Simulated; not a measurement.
# Al2O3 (R-3c): Sr_Al, q = 0, part 2 of 2

One charge state (0) of a substitutional impurity in Al2O3 (R-3c), run in a cell of 80 host atoms with 1 Al taken out and 1 Sr put in.

Plane-wave PAW DFT, PBEsol; relaxation and single points of a defect supercell.

So far: Starting point; Relaxing the atoms, PBEsol.

## 3. Single point on the relaxed structure

Level of this step: plane-wave PAW DFT, PBEsol; single point of a neutral defect supercell on the structure relaxed with PBEsol; PAW set soft_1.

The relaxed structure is kept and the sampling changed to a 2×2×2 shifted mesh. This run also reports how far each state near the gap is spread, and the spin density at the nuclei.

The sampling is now a 2×2×2 shifted mesh.

Contents of q0_M1.point/input.yaml:

```yaml
crystal:
  checkpoint: "../q0_M1.relax.run"
  host: checkpoint
basis:
  ecutwfc: 420
  xc_grid: 2
hamiltonian:
  xc: pbesol
  pseudopotentials: { kind: paw, paw: { folder: soft_1 }, xc_functional: pbe }
kpoints:
  mp_grid: { grid: [2, 2, 2], shift: [0.5, 0.5, 0.5] }
magnetization:
  spin_polarized: true
  initial_magnetization: 1
  spin_locking: { lock_magnetization: hard }
scf:
  occupations: { method: fermi_dirac, width: 0.01 }
  max_iter: 100
output:
  forces: true
  eigenvalues: true
  charged_corrections:
    epsilon: [3.29, 3.29, 3.26]
    static_epsilon: [9.66, 9.66, 11.75]
    defect_position: [0.426023, 0.426023, 0.426023]
  eigenstates: { localisation: true }
  populations: true
  efg: {}
  band_densities: [{ bands: [v1, v1] }, { bands: [c1, c1] }]
  write_density: true
  write_potential: true
  volumetric_format: npy
  elf: true
checkpoint:
  read: "../q0_M1.relax.run"
  write: "../q0_M1.point.run"
  compress: false
  write_wavefunctions: false
  write_every: 100000
```

Launch:

```console
$ dft run input.yaml --threads 4 --pin off --max-ram 7536MiB --backend cpu --events-out ev --progress --plain --runs-dir out
```

Numbers of over 12 decimals in the logs are rounded to 6 here.

Log:

```text
[...]
crystal.checkpoint: the structure is that of <dir>, a `relax` run, at its step 19: its result, under pbesol at a charge of 0 e; 80 atoms read, 0 with a starting moment; crystal.structure_sha256 for this input is
Sr: output.efg is read without spin–orbit coupling, which moves field gradients at and beside such atoms by some per cent and up to a factor of two; PAW files take it under magnetization.noncollinear and magnetization.spin_orbit
[...]
Crystal: 80 atoms, lattice volume = 684.717 Å³
Basis set: ecut = 420 eV, 13355 PW (Γ), exchange–correlation on 144×144×144 points (8 copies of the dense FFT grid, shifted against one another)
Bands: 276, of which v1, the nominal top of the filled ones, is band 196 counted from 1 (195 counted from 0)
Symmetry: 1 space group operations
[...]
k-points: 4 of 8 (time reversal used)
[...]
Stability of the state it starts from, as read at its close in the collinear treatment: not read negative (Ritz values of 1 − χ₀K, real part plus size of imaginary part, from 0.98 to 1.0, by its mixing steps under no symmetry); [...]
Starting moments: Σ|m| = 1 μB on 80 of 80 sites; this step starts from the density that it was given
[...]
iter 1 solved again at ethr=4.94e-5 eV; its pass at ethr=3.10e-3 eV (dr2=1.93e-1 eV) is discarded
[...]
SCF iter  13: F=-46792.528888 eV  HF=-46792.528888 eV  |F-HF|=3.64e-11  |Δ(HF+E_count)|=  6.48e-10  Δρ=8.66e-8 (↑6.85e-8 ↓8.66e-8)  dr2=1.10e-10  dr2_m=8.61e-12  M=1.000 μB ∫|m|=1.074 μB  ethr=2.03e-12  ⟨swp⟩=6.8  Hψ=9713  notcnv=0
SCF 1 converged in 13 iterations: F = -46792.528888 eV  dr2 = 1.10e-10
[...]
SCF converged after 13 iterations
[...]
Magnetization: 1.0000 μB (196.0000 up, 195.0000 down)
Absolute magnetization: 1.0737 μB (∫|ρ↑−ρ↓|, with the PAW one-centre terms)
[...]
Per-site moments (μB) at R_I (Å): [(-0.000254924, 0.782697), (0.034277, 0.881380), (-4.552576266331642e-5, 0.766185), [... 77 left out ...]
Free energy (F): -46792.528888 eV
[...]
Internal energy: -46792.526691 eV  (E = F + TS)
E sigma→0 (E₀):  -46792.527789 eV
Entropy (-TS):   -0.002197 eV (-0.027 meV/atom)
Fermi energy:    8.277179 (↑ 11.147119, ↓ 8.277179) eV
[...]
--- Forces (eV/Å), atoms counted from 1 ---
  atom   1  Al     0.02357187    -0.02562762     0.01611970
  atom   2  Sr     0.07467330    -0.22589247    -0.00961737
  [... 15 atoms left out ...]
  atom  18  O     -0.03417743    -0.01364572    -0.01021100
  [... 1 atom left out ...]
  atom  20  O     -0.21633381    -0.02071829    -0.05137895
  [... 4 atoms left out ...]
  atom  25  O      0.01326387     0.01720905     0.00496453
  atom  26  O      0.07583897    -0.11659502     0.03478592
  [... 6 atoms left out ...]
  atom  33  Al    -0.06865564     0.06713038    -0.07677667
  [... 13 atoms left out ...]
  atom  47  O     -0.01627864     0.00184593     0.00660691
  [... 1 atom left out ...]
  atom  49  O      0.03586341     0.07267428    -0.02034225
  [... 3 atoms left out ...]
  atom  53  Al    -0.04494034    -0.01661153    -0.07488332
  [... 27 atoms left out ...]
  max |Σ_I F_I| component: 6.99e-6 eV/Å
--- PAW observables at the nuclei: V_zz in 10²¹ V/m², potentials from the cell's mean, atoms counted from 1 ---
  atom   1  Al V_zz =    +0.322678   η = 0.0783   by run symmetry: allowed
            electrostatic potential = -1232.105423 V   contact ρ = 10081.519573 e/Å³   contact ρ_s (e/Å³): all electrons -0.011256, valence -0.011453
  atom   2  Sr V_zz =    +5.884880   η = 0.7771   by run symmetry: allowed
[...]
atom  18  O  V_zz =    -4.246185   η = 0.7388   by run symmetry: allowed
[...]
atom  20  O  V_zz =    +3.773434   η = 0.9618   by run symmetry: allowed
[...]
atom  25  O  V_zz =    -4.498849   η = 0.7714   by run symmetry: allowed
[...]
atom  26  O  V_zz =    +2.905026   η = 0.8735   by run symmetry: allowed
[...]
atom  33  Al V_zz =    +0.818695   η = 0.8374   by run symmetry: allowed
[...]
atom  47  O  V_zz =    -4.585693   η = 0.7629   by run symmetry: allowed
[...]
atom  49  O  V_zz =    +3.255955   η = 0.7388   by run symmetry: allowed
[...]
atom  53  Al V_zz =    +0.816355   η = 0.6806   by run symmetry: allowed
[...]
--- Band table (eV; the first three rows and the last of 8) ---
[...]
[... further k-points left out ...]
--- Löwdin populations: 80 sites ---
  site symbol       q [e]    m [muB]
     0     Al      1.7933    -0.0013
     1     Sr      8.0153     0.0293
  [... 15 atoms left out ...]
    17      O      6.8240     0.0362
  [... 1 atom left out ...]
    19      O      6.8411     0.1054
  [... 4 atoms left out ...]
    24      O      6.8316     0.0252
    25      O      6.7699     0.2468
  [... 6 atoms left out ...]
    32     Al      1.7825    -0.0028
  [... 13 atoms left out ...]
    46      O      6.8323     0.0243
  [... 1 atom left out ...]
    48      O      6.8302     0.1303
  [... 3 atoms left out ...]
    52     Al      1.7809    -0.0035
  [... 27 atoms left out ...]
  spilling = 0.008326 (of n_electrons = 391.000000)
--- Band densities, each state counted as filled ---
  window                                       electrons  max residual (eV)  cut levels
  bands: [v1, v1]                    1.000000 + 1.000000             1.5e-4           0
  bands: [c1, c1]                    1.000000 + 1.000000             7.3e-5           0
```

Wall time 3.2 min (4 threads of Arm Neoverse V1, shared host); peak memory 4 GiB; 12 min of CPU time.

Reading the cycles: dr2 is the Hartree energy of the density residual (eV), the measure of convergence; HF is the Harris–Foulkes estimate of the energy, which meets the free energy F at convergence.

Under PBEsol at a 2×2×2 shifted mesh the largest force component on this structure is 0.23 eV/Å, so it isn't at rest in these settings.

From eigenstates.tsv, first k-point; energies on the run's zero. The participation number counts the atoms that a state is spread over, of 80; bands count from 0.

```tsv
spin	band	energy (eV)	occupation	participation	largest share on	share
down	188	7.577	1.00	36.5	O25	0.06
down	189	7.591	1.00	45.6	O40	0.04
down	190	7.633	1.00	19.5	O20	0.14
down	191	7.762	1.00	27.1	O25	0.11
down	192	7.809	1.00	15.8	O47	0.15
down	193	7.881	1.00	10.9	O18	0.21
down	194	8.294	0.15	8.7	O20	0.23
down	195	8.474	0.00	7.0	O26	0.28
down	196	14.181	0.00	77.4	O38	0.02
down	197	15.642	0.00	77.2	O50	0.02
down	198	16.329	0.00	17.0	Sr2	0.20
up	190	7.574	1.00	43.5	O40	0.04
up	191	7.716	1.00	37.5	O47	0.06
up	192	7.731	1.00	22.6	O47	0.12
up	193	7.822	1.00	9.9	O18	0.22
up	194	8.077	1.00	12.6	O20	0.19
up	195	8.123	1.00	12.2	O49	0.20
up	196	14.171	0.00	77.4	O38	0.02
up	197	15.632	0.00	77.3	O50	0.02
up	198	16.315	0.00	15.3	Sr2	0.22
up	199	16.367	0.00	13.5	Sr2	0.23
up	200	16.398	0.00	18.1	Sr2	0.19
```

Valence electrons by atom (Löwdin), nearest atoms first, with the excess over far atoms of the same element, which can also hold differences between inequivalent host sites (the log counts sites from 0):

```tsv
atom	distance from the centre (Å)	electrons	excess
Sr2	0.49	8.015	-
O18	2.07	6.824	0.050
O25	2.09	6.832	0.058
O47	2.10	6.832	0.058
O20	2.25	6.841	0.067
O49	2.26	6.830	0.056
O26	2.33	6.770	-0.004
Al1	2.55	1.793	0.051
```

The largest moments in the atoms' spheres: O26 0.20, O79 0.15, O49 0.11, O20 0.08, O80 0.08, O76 0.06 μB.

Isotropic hyperfine couplings from the contact spin densities (Fermi contact term with core polarisation, no dipolar part), the largest:

```tsv
atom	isotope	distance from the centre (Å)	contact spin density (e/Å³)	A (MHz)
Al71	27Al	5.76	-0.0895	-15.5
O26	17O	2.33	0.172	-15.4
O79	17O	4.26	0.116	-10.4
Al64	27Al	3.57	-0.0563	-9.7
Al63	27Al	2.87	-0.0437	-7.6
Sr2	87Sr	0.49	-0.217	6.2
Al21	27Al	3.34	-0.0355	-6.1
O49	17O	2.26	0.0604	-5.4
Al54	27Al	3.56	-0.0300	-5.2
Al53	27Al	2.84	-0.0275	-4.8
```

Spin density in the ac plane at fractional y = 0.426, through the centre, with atoms of Sr and O and Al within 0.45 Å of it.

Values in units of 1e-2 e/Å³, 13 rows by 16 columns, each cell a mean:
```
 0.0  0.0  0.0  0.0  0.0  0.0  0.0  0.0  0.0  0.0  0.0  0.0  0.0  0.0  0.0  0.0
 0.0  0.0  0.0  0.0  0.0  0.0  0.0  0.0  0.0  0.0  0.0  0.0  0.0  0.0  0.0  0.0
 0.0  0.0  0.4  0.5  0.0  0.0  0.0  0.0  0.0  0.0  0.0  0.0  0.0  0.0  0.0  0.0
 0.0  0.0  0.6  2.9  0.8  0.1  0.0  0.2  0.1  0.0  0.0  0.0  0.0  0.0  0.0  0.1
 0.0  0.0  0.0  0.1  5.1  2.6  0.2  0.0  0.1  0.0  0.0  0.0  0.0  0.0  0.0  0.0
 0.0  0.0  0.0  0.0  0.3  0.5  0.3  0.1  0.0  0.0  0.0  0.0  0.0  0.0  0.0  0.0
 0.0  0.0  0.0  0.0  0.0  0.0  1.5  1.8  0.0  0.0  0.0  0.0  0.0  0.0  0.0  0.0
 0.0  0.0  0.0  0.0  0.1  0.0 -0.1  0.6  1.1  0.2  0.0  0.0  0.0  0.0  0.0  0.0
 0.0  0.0  0.0  0.0  0.0  0.0  0.0  0.1  0.6  0.3  0.0  0.0  0.0  0.0  0.0  0.0
 0.0  0.0  0.0  0.0  0.0  0.0  0.0  0.3  0.4  0.0  0.0  0.0  0.0  0.0  0.0  0.0
 0.0  0.0  0.0  0.0  0.0  0.0  0.0  0.3  1.0  0.1  0.0  0.1  0.4  0.1  0.0  0.0
 0.0  0.0  0.0  0.0  0.0  0.0  0.0  0.1  0.5  0.2  0.0  0.0  0.1  0.1  0.0  0.0
 0.0  0.0  0.0  0.0  0.0  0.0  0.0  0.0  0.0  0.0  0.0  0.0  0.0  0.0  0.0  0.0
```
Columns run along a (10.3 Å), rows up along c (10.3 Å). Atoms in or near the plane, at fractional coordinates: Sr at (0.45, 0.44), O at (0.03, 0.22), O at (0.28, 0.13), Al at (0.42, 0.93), O at (0.02, 0.72), O at (0.24, 0.67), Al at (0.93, 0.43), O at (0.53, 0.21), O at (0.77, 0.13), Al at (0.92, 0.93), O at (0.52, 0.72), O at (0.78, 0.62).

Valence density in the ac plane at fractional y = 0.426, through the centre, with atoms of Sr and O and Al within 0.45 Å of it. It is the smooth field of the valence electrons, not physical close to the nuclei.

Values in e/Å³, 13 rows by 16 columns, each cell a mean:
```
0.2 0.1 0.1 0.4 0.5 0.2 0.1 0.1 0.2 0.1 0.2 0.4 0.4 0.2 0.1 0.1
0.2 0.2 0.1 0.3 0.6 0.4 0.2 0.1 0.2 0.2 0.1 0.3 0.7 0.4 0.2 0.1
0.4 0.1 0.2 0.4 0.3 0.2 0.3 0.6 0.3 0.1 0.1 0.2 0.3 0.3 0.4 0.7
2.5 0.5 0.4 2.3 2.2 0.4 0.3 1.9 2.4 0.5 0.2 0.6 1.0 0.4 0.3 1.8
1.4 0.8 0.2 0.9 2.6 0.9 0.2 0.5 1.8 0.9 0.2 0.6 3.3 2.2 0.3 0.4
0.1 0.2 0.1 0.1 0.3 0.5 0.6 0.3 0.2 0.2 0.2 0.1 0.7 1.3 0.5 0.1
0.1 0.1 0.2 0.3 0.2 0.5 2.1 2.1 0.7 0.1 0.2 0.3 0.2 0.2 0.2 0.1
0.2 0.2 0.2 0.5 0.6 0.3 1.2 2.3 2.0 0.4 0.2 0.6 0.7 0.3 0.1 0.1
0.2 0.1 0.1 0.2 0.4 0.3 0.2 0.6 0.9 0.3 0.1 0.2 0.5 0.3 0.2 0.3
1.3 0.2 0.1 0.3 0.4 0.2 0.3 1.1 0.9 0.2 0.1 0.3 0.4 0.2 0.4 1.5
2.9 1.0 0.2 0.8 2.7 1.1 0.3 1.3 3.5 1.1 0.2 0.9 2.7 1.1 0.2 1.1
0.4 0.5 0.2 0.3 1.8 2.2 0.4 0.2 0.7 0.7 0.2 0.3 1.9 2.1 0.4 0.1
0.1 0.1 0.1 0.2 0.2 0.4 0.3 0.1 0.1 0.1 0.1 0.1 0.2 0.4 0.3 0.1
```
Columns run along a (10.3 Å), rows up along c (10.3 Å). Atoms in or near the plane, at fractional coordinates: Sr at (0.45, 0.44), O at (0.03, 0.22), O at (0.28, 0.13), Al at (0.42, 0.93), O at (0.02, 0.72), O at (0.24, 0.67), Al at (0.93, 0.43), O at (0.53, 0.21), O at (0.77, 0.13), Al at (0.92, 0.93), O at (0.52, 0.72), O at (0.78, 0.62).

ELF in the ac plane at fractional y = 0.426, through the centre, with atoms of Sr and O and Al within 0.45 Å of it. It is the smooth field of the valence electrons, not physical close to the nuclei.

Ten even steps from '_' (0.01) to '@' (0.85), each cell a mean:
```
----..__..==**++--..________..::..____::++++--::________..
::--::..__==##%%##==..______..----..__::**%%##++--________
__..::..__..++%%%%**--..______..::::....==%%@@##==..______
..________..::==**++::..::::..__....____..++%%##==....--::
++::____::====::::::..::==##**::________....::--::..--**##
@@**....++%%@@%%++....==##@@@@##--____..--++==::..::++%%@@
%%@@++..==@@@@@@@@**..--##@@%%@@%%--__::##@@@@%%--..++%%@@
@@@@%%==::##@@%%@@@@==..==%%@@@@@@##::::##@@@@@@%%--::**@@
%%@@@@**..--##@@@@@@**....==%%@@@@%%==..++%%%%%%@@##::..++
--++++==..__::++**++::..____::++****--....++%%@@@@@@++..__
____....________....--****++..__......____..--**@@@@**::__
..______..::::..__..##@@@@@@%%::____..::::......==++==....
::::..__::++**++::..**@@**==%%%%::__..==**++--::__________
::--::....++%%%%**::::%%##--**@@**..__==##%%##++::________
__..::..__::##@@%%++..::##@@@@@@%%::__..++%%@@##==..______
..__..____..--**##++..__..==##%%##::____::++%%##--..::--::
++::________....::::..::----::::::______....::--::..--##%%
@@**::____::++++--....--##%%%%**--____::++++==::..::++%%@@
%%@@##::..++%%@@@@##::--##@@%%@@%%==..--%%@@@@%%==..==%%@@
@@@@@@++..==%%@@@@@@**::==%%@@%%@@##::::##@@@@@@%%--..++@@
%%@@@@##::::##@@%%%%@@==..==%%@@@@@@++..==%%%%%%@@##::..==
::++++==..__::**%%@@@@##::__--**####==....==%%@@@@%%++..__
______..______..==%%@@%%==____..::::..____..--**@@@@**..__
..______..::::....::====::..__________..::......--++--....
```
Columns run along a (10.3 Å), rows up along c (10.3 Å). Atoms in or near the plane, at fractional coordinates: Sr at (0.45, 0.44), O at (0.03, 0.22), O at (0.28, 0.13), Al at (0.42, 0.93), O at (0.02, 0.72), O at (0.24, 0.67), Al at (0.93, 0.43), O at (0.53, 0.21), O at (0.77, 0.13), Al at (0.92, 0.93), O at (0.52, 0.72), O at (0.78, 0.62).

From the caveats of place-levels on the PBEsol run of this state at a 2×2×2 shifted mesh, each cut to its opening words:

- charge 0 (1 μB): its alignment with the host at atomic sites is doubtful: the mean over the far sites moves by -0.0993 eV from their farther parts to their nearer, more than [...]
- charge 0 (1 μB): its displacements don't fall off away from the defect: farther atoms stand 0.025 Å off the host's places

## 4. Results

| Property | Result |
| --- | --- |
| charge | 0 |
| total moment | 1.00 μB, locked in the input |
| energy gained in the first finished relaxation of this state as set up | 9.72 eV, from the randomly displaced start |
| largest displacement from the ideal sites | 0.51 Å |
| neighbours of Sr2 | O 2.14, O 2.15, O 2.15, O 2.42, O 2.43, O 2.47 Å |
| move of Sr2 off its site | 0.49 Å |
| states at the filling edge | filled in part |
| largest moment in an atom's sphere | 0.20 μB on O26 |

At charge 0 the cell relaxes by 9.72 eV from its start (a figure that depends in part on that start) in its first finished relaxation; after the last one (PBEsol) atoms stand up to 0.51 Å from the ideal sites. place-levels (PBEsol) holds charge 0 at 1 μB, and puts (+1/0) at 0.27 eV and (0/−1) at 0.89 eV above the valence top, with a gap of 6.04 eV. The energy fell by 9.725 eV from the randomly displaced start; against the sites as typed, O26 ends farthest off, by 0.51 Å, once the mean shift is taken out. Under PBEsol at a 2×2×2 shifted mesh, some levels at the filling edge are filled in part, under a smearing of 0.01 eV. Keep in mind: PBEsol makes the gap too small and tends to spread out bound carriers; force components of up to 0.23 eV/Å remain in a run at the final settings.

[Logs are printed without paths, hosts, clocks, repeated set-up lines and the standing remarks that a program may print on its own settings, such as how far it seeks lower states.]

[Hosts, paths, dates, database ids (printed as entryN), source tags and the programs' standing remarks are cut or masked in the printed files.]

[A defect's name tells the site on which it was built; relaxed atoms can leave that site.]

[For some hosts the program warned that the k-mesh of the response run may be too coarse for force constants and the static dielectric constant; such warnings are not shown here.]
